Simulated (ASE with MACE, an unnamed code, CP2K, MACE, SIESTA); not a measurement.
# Glassy 75SiO2-25K2O (mol %) (60 atoms) in machine-learned potentials

Wanted: machine-learned potentials inputs and outputs for glassy 75SiO2-25K2O (mol %) (60 atoms), checked against a plane-wave reference.

Program: ASE with MACE. Level of theory: the method is named at each step. Results are calculated unless marked as measured.

### Step 1. Starting point

The cell holds 60 atoms: 15 Si, 10 K and 35 O. Its edges and angles: a = 9.950 Å, b = 9.950 Å, c = 9.950 Å, α = 90.0°, β = 90.0°, γ = 90.0°. 60 atoms (15 Si, 10 K, 35 O) placed at random at 2.39 g/cm³, melted at 4000 K for 10 ps at fixed volume with the Morse and Coulomb pair potential with partial charges (Pedone, Malavasi, Menziani, Cormack and Segre, J. Phys. Chem. B 110, 11780 (2006)). Quenched from 4000 K to 300 K at 50 K/ps and fixed volume, held 10 ps at zero pressure. Then every atom was moved at random, 0.03 Å r.m.s. a Cartesian component.

The yardstick, on the same geometry:

* method: Kohn-Sham DFT, PBE, PAW, plane waves (unnamed code); cutoff 420 eV, Γ point, fermi-dirac smearing of 0.05 eV; PAW set soft_2
* r.m.s. force component: 1.836 eV/Å
* longest force: 7.843 eV/Å
* gap (highest filled to lowest empty level): 2.379 eV
* SCF cycles: 9
* time: 6.6 s on 4 threads of Arm Neoverse V1, shared host
* CPU time: 23 s

### Step 2. MACE MP-0b2 small potential

Method: machine-learned interatomic potential MACE MP-0b2 small, trained on PBE(+U) plane-wave data.

Contents of run.py:

```python
import numpy as np
from ase.io import read
import mlip  # loads the published weights by name

atoms = read("structure.xyz")
atoms.calc = mlip.calc("mace-mp-0b2-small")
energy = atoms.get_potential_energy()
forces = atoms.get_forces()
print(f"energy {energy:.6f} eV")
print("forces (eV/A)")
for i, (a, f) in enumerate(zip(atoms, forces)):
    print(f"{i:4d} {a.symbol:2s} {f[0]:10.5f} {f[1]:10.5f} {f[2]:10.5f}")
```

Contents of structure.xyz:

```xyz
60
Lattice="9.95027 0.00000 0.00000 0.00000 9.95027 0.00000 0.00000 0.00000 9.95027" Properties=species:S:1:pos:R:3 pbc="T T T"
Si 8.70798 6.44021 6.30270
Si 0.30448 8.73863 7.42708
Si 3.18100 2.48886 3.93782
Si 2.40100 0.10060 5.90509
Si 1.98170 8.18400 3.51294
Si 8.08499 9.03823 9.90529
Si 5.25325 0.15791 7.55982
Si 6.77016 8.61256 5.15056
Si 4.14936 9.07504 0.23980
Si 7.12997 5.40668 1.85821
Si 1.91354 6.74569 9.43415
Si 4.90827 7.73245 2.85075
Si 2.05911 0.90856 1.48946
Si 9.75982 6.95076 1.70607
Si 6.84280 6.35066 8.84698
K 5.46170 4.66668 4.97663
K 7.49653 2.84369 9.19863
K 6.22887 1.30766 2.34598
K 0.19512 3.75623 3.55722
K 4.39384 3.75802 8.58698
K 7.31932 2.23573 5.65285
K 1.42060 3.04438 8.46012
K 2.27503 5.88668 5.79444
K 3.40757 4.89772 1.63871
K 8.98141 1.00776 2.58219
O 5.44061 6.00280 8.17474
O 3.31344 7.36609 3.14230
O 5.51026 8.34350 4.15454
O 7.79454 9.66589 4.43991
O 7.03464 3.91155 2.53513
O 2.41254 5.45424 8.77634
O 7.58887 0.54050 0.22348
O 5.88767 6.43235 2.46309
O 9.13843 8.37962 0.96289
O 9.66281 7.58887 6.34598
O 6.30001 9.33296 6.49076
O 8.61246 6.00787 2.11423
O 2.00090 9.48291 2.45831
O 2.31025 1.45970 4.92499
O 5.68061 1.62110 7.63852
O 8.98878 9.18141 8.46858
O 2.76030 2.03284 2.43204
O 4.87643 9.30181 8.87504
O 8.11743 6.23275 7.81305
O 9.25604 5.01971 5.70379
O 4.74618 8.93455 1.71184
O 4.67931 2.04627 4.19812
O 3.80498 0.20199 6.75593
O 0.67532 7.46250 3.05035
O 1.20150 7.76430 8.28758
O 7.05922 7.71783 9.57922
O 3.16399 7.75285 0.09781
O 1.04776 0.01552 6.87524
O 7.39355 7.12997 5.45961
O 3.17055 0.43075 0.42129
O 2.19752 8.81484 4.94220
O 6.97842 5.34130 0.18179
O 2.93563 4.05265 4.11862
O 0.83672 1.62229 0.90090
O 0.92358 6.45265 0.71801
```

On the command line:

```bash
$ OMP_NUM_THREADS=4 python run.py > output.txt
```

Log:

```text
energy -409.470392 eV
forces (eV/A)
   0 Si   -4.91933   -4.86252   -1.06227
   1 Si   -5.50365   -3.57024    3.26639
   2 Si    1.53913   -1.55109    0.93571
   3 Si    1.70048    3.62367    0.40124
   4 Si    0.94227    4.12183   -3.83610
   5 Si    0.43033   -1.63928   -3.87221
   6 Si   -0.18014   -1.55900   -3.36603
   7 Si    2.55279    0.74194   -0.73463
   8 Si   -4.84947   -1.15994    1.39353
   9 Si   -1.92000   -1.97521   -0.42475
  10 Si    1.38224    4.93678   -1.50620
  11 Si    0.07553    0.06602   -1.53981
  12 Si    1.80055   -1.99366    1.79325
  13 Si    0.52806    6.08198   -0.28582
  14 Si   -0.77847   -0.68041   -2.15392
  15 K     0.29199    0.22339   -0.21849
  16 K     0.25355   -0.32747    0.06713
  17 K    -1.08516    0.00333    0.19281
  18 K    -0.09627    0.50661    0.26652
  19 K     0.50117    0.25657   -0.21687
  20 K    -0.16258   -0.79566    0.01109
  21 K    -0.76279   -0.53181    0.10945
  22 K    -0.39249    0.13372    0.52594
  23 K     0.05364    0.05684    0.15864
[...]
52 O     2.12375    3.13255   -1.61463
  53 O    -0.00549   -1.02941   -0.16282
  54 O     0.72354    0.76316   -1.37880
  55 O    -0.11952   -2.13756    0.85141
  56 O     0.34880   -1.73804    2.16513
  57 O    -0.90542    1.15369    0.22911
  58 O    -2.38749    1.09259   -1.33429
  59 O     0.26846   -1.65035   -0.02126
```

Banners, paths, timers and routine set-up lines are dropped from the logs unmarked, and long logs keep their key lines alone; longer cuts are marked.

Compared with the plane-wave run:

* r.m.s. force component: 1.81 eV/Å
* r.m.s. difference of force components: 134.2 meV/Å
* longest difference of force vectors: 845.4 meV/Å
* force difference over r.m.s. force: 7.309 %
* slope of forces against the reference's: 0.9834
* correlation of force components: 0.9974

Length of the force difference by element (eV/Å):

```tsv
element	atoms	mean	most
K	10	0.10	0.20
O	35	0.15	0.37
Si	15	0.30	0.85
```

Local excerpt of 9 atoms (numbers count through the whole input) about O35, which bears the longest force; x, y, z are measured from there.

```tsv
atom	x	y	z	distance (Å)	Fx	Fy	Fz (eV/Å)
O35	0.00	0.00	0.00	0.00	5.23	6.04	-0.02
Si1	-0.95	-1.15	-0.04	1.49	-4.92	-4.86	-1.06
Si2	0.59	1.15	1.08	1.69	-5.50	-3.57	3.27
O50	1.49	0.18	1.94	2.45	2.17	-1.63	1.91
O54	-2.27	-0.46	-0.89	2.48	-0.01	-1.03	-0.16
O44	-1.55	-1.36	1.47	2.53	-0.02	-1.12	0.88
O45	-0.41	-2.57	-0.64	2.68	-0.06	0.54	0.07
O41	-0.67	1.59	2.12	2.74	1.09	0.18	-1.48
O53	1.34	2.38	0.53	2.78	2.12	3.13	-1.61
```

Atoms are counted from 1 here, from 0 in the log.

Forces lie 7.3 % from the reference's.

### Step 3. Results

| Item | Value |
| --- | --- |
| force difference from the reference | MACE MP-0b2 small potential, 7.3 % |

In words: Machine-learned potentials differ by 7.3 % (MACE MP-0b2 small potential); they were trained on other programs' data. Machine-learned potentials mimic data converged in k, so the reference's own k-point error enters their differences. The quench rate of 50 K/ps is many orders above laboratory rates, so the cell is likely richer in defects and strain than a real sample. The network of bonds at the start is that of the classical potential that made the cell, and needn't be the one that DFT or experiment would give. The electronic-structure runs sample only Γ, in a cell whose shortest periodic width is 10 Å.

[Also dropped from logs without a mark: logging warnings of Python, and SIESTA's first energy breakdown and zero terms.]

[Logs are printed without paths, hosts, clocks, repeated set-up lines and the standing remarks that a program may print on its own settings, such as how far it seeks lower states.]

[Hosts, paths, dates, database ids (printed as entryN), source tags and the programs' standing remarks are cut or masked in the printed files.]
